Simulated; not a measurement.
# Sc_Sn in SnO2 (P4_2/mnm): charge-transition levels and formation energies

Charge states of Sc_Sn in SnO2 (P4_2/mnm), set against the band edges. Model: a cell of 72 host atoms with 1 Sn taken out and 1 Sc put in.

Program: an electronic-structure code. Level of theory: place-levels on r2SCAN runs: charge-transition levels and formation energies with image-charge correction and potential alignment at the atomic sites; PAW set soft_1. Results are calculated unless marked as measured.

The experiments to compare with:

“Study on the Photocatalytic Properties of Flower-Shaped SnO2” (2022, pmc:9565917) quotes from earlier work for SnO2, rutile (bulk crystal): band gap (experimental gap quoted from earlier work) 3.6 eV [literature value quoted in passing in the paper's theory part; sample, method and …].

## Step 1: Set-up

The cell holds 72 atoms: 23 Sn, 48 O and 1 Sc. Its edges and angles: a = 9.516 Å, b = 9.516 Å, c = 9.602 Å, α = 90.0°, β = 90.0°, γ = 90.0°. It derives from SnO2 (space group P4_2/mnm). Nearest the centre at fractional (0.500, 0.500, 0.667): Sc68 at 0.00 Å, O71 at 2.06 Å, O18 at 2.06 Å, O28 at 2.07 Å, O45 at 2.07 Å, O34 at 2.07 Å, O51 at 2.07 Å, Sn62 at 3.20 Å.

Known beforehand: the electronic dielectric constant, (4.60, 4.60, 4.91), and the static one, (13.48, 13.48, 10.42), from a response run on this crystal (DFPT, PBEsol) at that run's own cell.

The cell's shortest repeat is 9.5 Å.

## Step 2: What was run first

A transition level is the Fermi level at which two charge states cost the same, so each charge needs its own total energy, at its own relaxed structure.

Random displacements of about 0.05 Å break the site symmetry at the start, so that the relaxation can reach a distorted minimum if there is one. Forces are taken at one point at (¼, ¼, ¼). The cell holds 2 electrons more than the neutral one, with a uniform background that keeps it neutral on the whole. The electron count is odd, so at least one spin is unpaired; this run locks the moment at 1 μB.

The sampling was tested on the host first: at the k-points planned (1x1x1 shifted 0.25 0.25 0.25) its energy lies 0.000 eV an atom from the dense-mesh value, under the bound of 0.02 eV set for this test; that bounds the host's error, not the defect's.

One of the inputs; charge, spin and start change from state to state.

Input file qm2_M1.relax/input.yaml:

```yaml
crystal:
  lattice:
    - [9.51550307, 0.0, 0.0]
    - [0.0, 9.51550307, 0.0]
    - [0.0, 0.0, 9.60204439]
  atoms:
    - { symbol: Sn, position: [0.25, 0.25, 0.16666667] }
    - { symbol: Sn, position: [0.0, 0.0, 0.0] }
[... 4 atom lines left out ...]
    - { symbol: Sn, position: [0.25, 0.25, 0.5] }
[... 5 atom lines left out ...]
    - { symbol: Sn, position: [0.25, 0.25, 0.83333333] }
[... 4 atom lines left out ...]
    - { symbol: O, position: [0.34702862, 0.34702862, 0.66666667] }
[... 6 atom lines left out ...]
    - { symbol: Sn, position: [0.25, 0.75, 0.5] }
[... 2 atom lines left out ...]
    - { symbol: O, position: [0.40297138, 0.59702862, 0.5] }
[... 2 atom lines left out ...]
    - { symbol: Sn, position: [0.25, 0.75, 0.83333333] }
[... 2 atom lines left out ...]
    - { symbol: O, position: [0.40297138, 0.59702862, 0.83333333] }
    - { symbol: O, position: [0.15297138, 0.65297138, 0.66666667] }
    - { symbol: O, position: [0.34702862, 0.84702862, 0.66666667] }
[... 6 atom lines left out ...]
    - { symbol: Sn, position: [0.75, 0.25, 0.5] }
[... 1 atom line left out ...]
    - { symbol: O, position: [0.59702862, 0.40297138, 0.5] }
[... 3 atom lines left out ...]
    - { symbol: Sn, position: [0.75, 0.25, 0.83333333] }
[... 1 atom line left out ...]
    - { symbol: O, position: [0.59702862, 0.40297138, 0.83333333] }
[... 1 atom line left out ...]
    - { symbol: O, position: [0.65297138, 0.15297138, 0.66666667] }
    - { symbol: O, position: [0.84702862, 0.34702862, 0.66666667] }
[... 1 atom line left out ...]
    - { symbol: Sn, position: [0.5, 0.5, 0.0] }
[... 4 atom lines left out ...]
    - { symbol: Sn, position: [0.75, 0.75, 0.5] }
    - { symbol: Sn, position: [0.5, 0.5, 0.33333333] }
[... 5 atom lines left out ...]
    - { symbol: Sc, position: [0.5, 0.5, 0.66666667], spin: 1.0 }
[... 2 atom lines left out ...]
    - { symbol: O, position: [0.65297138, 0.65297138, 0.66666667] }
    - { symbol: O, position: [0.84702862, 0.84702862, 0.66666667] }
  host:
    repeats: [2, 2, 3]
    atoms:
      - { symbol: Sn, position: [0.5, 0.5, 0.5] }
      - { symbol: Sn, position: [0.0, 0.0, 0.0] }
      - { symbol: O, position: [0.19405723, 0.80594277, 0.5] }
      - { symbol: O, position: [0.80594277, 0.19405723, 0.5] }
      - { symbol: O, position: [0.30594277, 0.30594277, 0.0] }
      - { symbol: O, position: [0.69405723, 0.69405723, 0.0] }
total_charge: -2
basis:
  ecutwfc: 500
  xc_grid: 2
hamiltonian:
  xc: r2scan
  pseudopotentials: { kind: paw, paw: { folder: soft_1 } }
kpoints:
  mp_grid: { grid: [1, 1, 1], shift: [0.25, 0.25, 0.25] }
magnetization:
  spin_polarized: true
  initial_magnetization: 1
  spin_locking: { lock_magnetization: hard }
scf:
  occupations: { method: fixed }
  max_iter: 100
output:
  forces: true
  charged_corrections:
    epsilon: [4.6, 4.6, 4.91]
    static_epsilon: [13.48, 13.48, 10.42]
    defect_position: [0.5, 0.5, 0.666667]
relax:
  f_tol: 0.02
  max_steps: 80
  random_displacement: { amplitude: 0.05, seed: 7540 }
checkpoint:
  write: "../qm2_M1.relax.run"
  compress: false
  write_wavefunctions: true
  write_every: 100000
```

On the command line:

```console
$ dft run input.yaml --threads 4 --pin off --max-ram 15073MiB --backend cpu --events-out ev --progress --plain --runs-dir out
```

The relaxed structure is kept and the sampling changed to a 2×2×2 shifted mesh.

The run of this state that the levels use, under r2SCAN:

Input file qm2_M1.point/input.yaml:

```yaml
crystal:
  checkpoint: "../qm2_M1.relax.run"
  host: checkpoint
total_charge: -2
basis:
  ecutwfc: 500
  xc_grid: 2
hamiltonian:
  xc: r2scan
  pseudopotentials: { kind: paw, paw: { folder: soft_1 } }
kpoints:
  mp_grid: { grid: [2, 2, 2], shift: [0.5, 0.5, 0.5] }
magnetization:
  spin_polarized: true
  initial_magnetization: 1
  spin_locking: { lock_magnetization: hard }
scf:
  occupations: { method: fermi_dirac, width: 0.01 }
  max_iter: 100
output:
  forces: true
  eigenvalues: true
  charged_corrections:
    epsilon: [4.6, 4.6, 4.91]
    static_epsilon: [13.48, 13.48, 10.42]
    defect_position: [0.5, 0.5, 0.666667]
  eigenstates: { localisation: true }
  populations: true
  efg: {}
  band_densities: [{ bands: [v1, v1] }, { bands: [c1, c1] }]
  write_density: true
  write_potential: true
  volumetric_format: npy
  elf: true
checkpoint:
  read: "../qm2_M1.relax.run"
  write: "../qm2_M1.point.run"
  compress: false
  write_wavefunctions: false
  write_every: 100000
```

Relaxations under r2SCAN at one point at (¼, ¼, ¼); times on 4 threads of Arm Neoverse V1, shared host:

```
charge  moment (μB)  occupations    outcome  steps  largest displacement against the far atoms (Å)     time
    −2            1        fixed  converged      4                                            0.04  5.4 min
    −1            0        fixed  converged      4                                            0.04  2.8 min
```

Single points under r2SCAN at a 2×2×2 shifted mesh; times on 4 threads of Arm Neoverse V1, shared host:

```
charge  moment (μB)  occupations    outcome     time
    −2            1  fermi-dirac  converged  8.2 min
    −1            0  fermi-dirac  converged  2.8 min
```

Distances (Å) from Sc68 to the nearest atoms after relaxation with r2SCAN:

```
charge  moment (μB)      1.      2.      3.      4.      5.      6.
    −2            1  O 2.09  O 2.09  O 2.10  O 2.10  O 2.10  O 2.10
    −1            0  O 2.09  O 2.09  O 2.10  O 2.10  O 2.10  O 2.10
```

## Step 3: Placing the levels, r2SCAN

A charged cell interacts with its images and the background, and its potential has another zero than the host's. place-levels removes the first by a point-charge model, screened by the static dielectric constant since the ions have relaxed around the charge, and the second by comparing potentials at atoms far from the defect.

The host is a run of the defect-free crystal in the same cutoffs, grids and k-points, so that basis and sampling errors cancel in part in the differences. The host is run in a cell of 6 atoms on a matching mesh. Its band edges are searched through the zone by a band path, so the gap is smaller than, or equal to, that on the mesh. Chemical potentials are energies per atom of Sn (alpha-Sn (diamond)) and Sc (hcp), run with the same functional and cutoff.

Input file levels.point.yaml:

```yaml
host:
  run: host.point.run
states: [qm2_M1.point.run, qm1.point.run]
geometry_from:
  qm2_M1.point.run: qm2_M1.relax.run
  qm1.point.run: qm1.relax.run
  host.point.run: host.relax.run
chemical_potentials:
  Sn:
    energy: -6038.703821
    dataset: <sha256 of the dataset>
  Sc:
    energy: -2140.560492
    dataset: <sha256 of the dataset>
epsilon: [4.6, 4.6, 4.91]
static_epsilon: [13.48, 13.48, 10.42]
vertical:
  - { from: qm2_M1.point.run, to: qm2_M1.point_neutral.run }
  - { from: qm1.point.run, to: qm1.point_neutral.run }
```

On the command line:

```console
$ dft place-levels levels.point.yaml -- --threads 4 --pin off --max-ram 15073MiB
```

Numbers of over 12 decimals in the logs are rounded to 6 here.

Log:

```text
[... repeated set-up lines and file paths are left out, and long positions are rounded to six places ...]
(-1/-2) 1.811 eV above the valence edge (+3.263 eV without the band-filling correction), in the conduction band
formation energy of charge -1: -2.605 eV with the Fermi level at the valence edge
formation energy of charge -2: -0.794 eV with the Fermi level at the valence edge
vertical -2 to 0: no energy, since no alignment is typed
  the change from vertical[0].from (qm2_M1.point.run) to vertical[0].to (qm2_M1.point_neutral.run): by its potential at epsilon [4.6, 4.6, 4.91] it stands at 0.502 0.500 0.667, with an rms radius of about 6.4 Å (3.7 3.7 3.7 Å across the planes of the cell's [...]
vertical -1 to 0: no energy, since no alignment is typed
  the change from vertical[1].from (qm1.point.run) to vertical[1].to (qm1.point_neutral.run): by its potential at epsilon [4.6, 4.6, 4.91] it stands at 0.500 0.500 0.666, with an rms radius of about 5.2 Å (2.9 2.9 3.0 Å across the planes of the cell's [...]
  edges by r2scan, gap 1.795 eV; the host is sampled to repeats of 26.91 Å
  the defect's cells are sampled to repeats of 26.91 Å, like sampling
  charge -1: -168326.3451 eV with its correction of +0.247 eV, at epsilon [13.48, 13.48, 10.42], aligned at sites: -0.0753 eV, mean over 37 atomic sites at or beyond 4.76 Å from the defect at [0.5000, 0.5000, 0.6667], with +0.000000 for the charge's moments [...]
  charge -2: -168314.1484 eV with its correction of +0.650 eV, at epsilon [13.48, 13.48, 10.42], aligned at sites: +0.0189 eV, mean over 37 atomic sites at or beyond 4.76 Å from the defect at [0.5000, 0.5000, 0.6667], with +0.000000 for the charge's moments [...]
  of states[1] (qm1.point.run): it parts from the run at its places by a charge that spreads by about 3 Å along one vector (1.7 Å or more is wide), by its potential at epsilon [4.6, 4.6, 4.91], taken for that of held ions (one typed too small widens it), [...]
  of states[0] (qm2_M1.point.run): it parts from the run at its places by a charge that spreads by about 3.7 Å along one vector (1.6 Å or more is wide), by its potential at epsilon [4.6, 4.6, 4.91], taken for that of held ions (one typed too small widens it), [...]
  of vertical[0].from (qm2_M1.point.run): stability_check_not_made; [...]
  of vertical[0].to (qm2_M1.point_neutral.run): stability_check_not_made
  of vertical[1].from (qm1.point.run): it parts from the run at its places by a charge that spreads by about 3 Å along one vector (1.7 Å or more is wide), by its potential at epsilon [4.6, 4.6, 4.91], taken for that of held ions (one typed too small widens [...]
  of vertical[1].to (qm1.point_neutral.run): seeded_moment_not_kept; stability_check_not_made
```

Wall time 0.36 s (4 threads of Arm Neoverse V1, shared host).

Levels between the charges placed, in eV above the valence top:

```
        gap (eV)  (−1/−2)
r2SCAN      1.80     1.81
```

Corrections by state:

```
charge  moment (μB)  image terms and alignment (eV)  band filling (eV)                                  ε used  over the lowest of its charge, as the program ranks them, band filling apart (eV)
    −1          0.0                           0.247                  -  principal values (10.42, 13.48, 13.48)                                                                              0.000
    −2          1.0                           0.650             -1.452  principal values (10.42, 13.48, 13.48)                                                                              0.000
```

The charged structures listed were also run neutral, and place-levels reads from each pair, by the potential or the spins, how wide the charge is by which they differ; that can be the carrier of either run.

```
charge  rms radius (Å)  spread where it is widest against the cell (Å)  wide from (Å)  reading
    −1             5.2                                            3.05           1.66     wide
    −2             6.4                                            3.69           1.65     wide
```

The neutral runs of these pairs need not share the spin of the lowest neutral state, and very wide values only mean spread over the cell.

From the program's caveats on the states, each cut to its opening words:

- charge −1: it parts from the run at its places by a charge that spreads by about 3 Å along one vector (1.7 Å or more is wide), by its potential at epsilon [4.6, 4.6, [...]
- charge −2 (1 μB): it parts from the run at its places by a charge that spreads by about 3.7 Å along one vector (1.6 Å or more is wide), by its potential at epsilon [4.6, 4.6, [...]
- charge −2 (1 μB): a band-filling correction moves a carrier to the host's band edge, which changes its energy by -1.452 eV
- charge −2 (1 μB): flagged: stability check not made

The host's formation energy from the elements is -1.867 eV per atom; it sets how far the chemical potentials can move.

Formation energies (eV), O-rich (Δμ(O) = 0.00 eV, Δμ(Sn) = -5.60 eV, Δμ(Sc) = 0.00 eV):

```
charge  Fermi level at the valence top  at the conduction bottom
    −1                           -8.21                    -10.00
    −2                           -6.40                     -9.99
```

Formation energies (eV), Sn-rich (Δμ(Sn) = 0.00 eV, Δμ(O) = -2.80 eV, Δμ(Sc) = 0.00 eV):

```
charge  Fermi level at the valence top  at the conduction bottom
    −1                           -2.61                     -4.40
    −2                           -0.79                     -4.38
```

## Step 4: Effect of the sampling

The relaxations' own energies give the levels at their sampling, for comparison.

Input file levels.relax_mesh.yaml:

```yaml
host:
  run: host.relax.run
states: [qm2_M1.relax.run, qm1.relax.run]
chemical_potentials:
  Sn:
    energy: -6038.703821
    dataset: <sha256 of the dataset>
  Sc:
    energy: -2140.560492
    dataset: <sha256 of the dataset>
```

On the command line:

```console
$ dft place-levels levels.relax_mesh.yaml -- --threads 4 --pin off --max-ram 15073MiB
```

Log:

```text
[...]
formation energy of charge -1: -2.610 eV with the Fermi level at the valence edge
formation energy of charge -2: -0.798 eV with the Fermi level at the valence edge
  edges by r2scan, gap 1.795 eV; the host is sampled to repeats of 13.46 Å
[... the lines on each state left out ...]
```

The job ended after 0.11 s (4 threads).

Levels between neighbouring charges, in eV above the valence top:

```
                        gap (eV)  (−1/−2)
one point at (¼, ¼, ¼)      1.80     1.81
  a 2×2×2 shifted mesh      1.80     1.81
```

Going from one point at (¼, ¼, ¼) to a 2×2×2 shifted mesh moves formation energies against the elements by up to 0.00 eV; band-filling terms, which differ between samplings, are in these energies.

## Step 5: Summary of results

| Property | Result |
| --- | --- |
| gap of the host | 1.80 eV (r2SCAN) |
| level (minus 1/minus 2) | 1.81 eV above the valence top, past the conduction bottom (3.26 eV above the valence top without the band-filling term) |
| lowest of the charges placed, just above the valence top (0.02 eV) | −1 |
| lowest of the charges placed, just below the conduction bottom (0.02 eV) | −1 |
| lowest formation energy at mid-gap of the charges run, O-rich | -9.10 eV |
| lowest formation energy at mid-gap of the charges run, Sn-rich | -3.50 eV |

What this shows: Of the charges placed (−2 and −1), −1 is the lowest from 0.02 eV above the valence top to 0.02 eV below the conduction bottom, a gap of 1.80 eV. Charges above −1 were not placed, so these runs say nothing of levels that involve them. States placed: −1 at 0 μB; −2 at 1 μB. Other spin states or structures, where not listed, weren't placed. The program finds carriers beyond a band edge of the host and adds a band-filling term at charge −2 (-1.45 eV); steps to such a charge show no bound level, and a defect level inside a band would be read the same way. Sc is taken at its element; compounds, which aren't counted here, bound the chemical potentials and would shift these formation energies. The lowest formation energy (O-rich and Sn-rich) is negative across the gap: either these chemical potentials lie beyond what competing compounds allow, or the charged defect would drive the Fermi level out of the gap. Going from one point at (¼, ¼, ¼) to a 2×2×2 shifted mesh moves formation energies against the elements by up to 0.00 eV; band-filling terms, which differ between samplings, are in these energies. Keep in mind: r2SCAN makes the gap too small and tends to spread out bound carriers; where a gas molecule sets a chemical potential or the host's formation energy, its binding is uncorrected; spin–orbit coupling, which can matter with heavy atoms, is left out.

Comparison with the measured values:

```
                             quantity  measured           r2SCAN
band gap (least gap of the host) (eV)       3.6  1.80 (-1.80 eV)
```

Measured values from pmc:9565917 (2022).

How well it matches: The band gap is off by -1.80 eV. Local and semilocal functionals usually give gaps below the measured ones. Spin-orbit coupling, left out here, can change the gap with such heavy elements. Zero-point and thermal motion shift the measured gap.

[Logs are printed without paths, hosts, clocks, repeated set-up lines and the standing remarks that a program may print on its own settings, such as how far it seeks lower states.]

[Hosts, paths, dates, database ids (printed as entryN), source tags and the programs' standing remarks are cut or masked in the printed files.]

[Where a table of states has a column of steps, it counts the stored structures, which are thinned; the runs took as many ionic steps or more.]

[A defect's name tells the site on which it was built; relaxed atoms can leave that site.]

[For some hosts the program warned that the k-mesh of the response run may be too coarse for force constants and the static dielectric constant; such warnings are not shown here.]
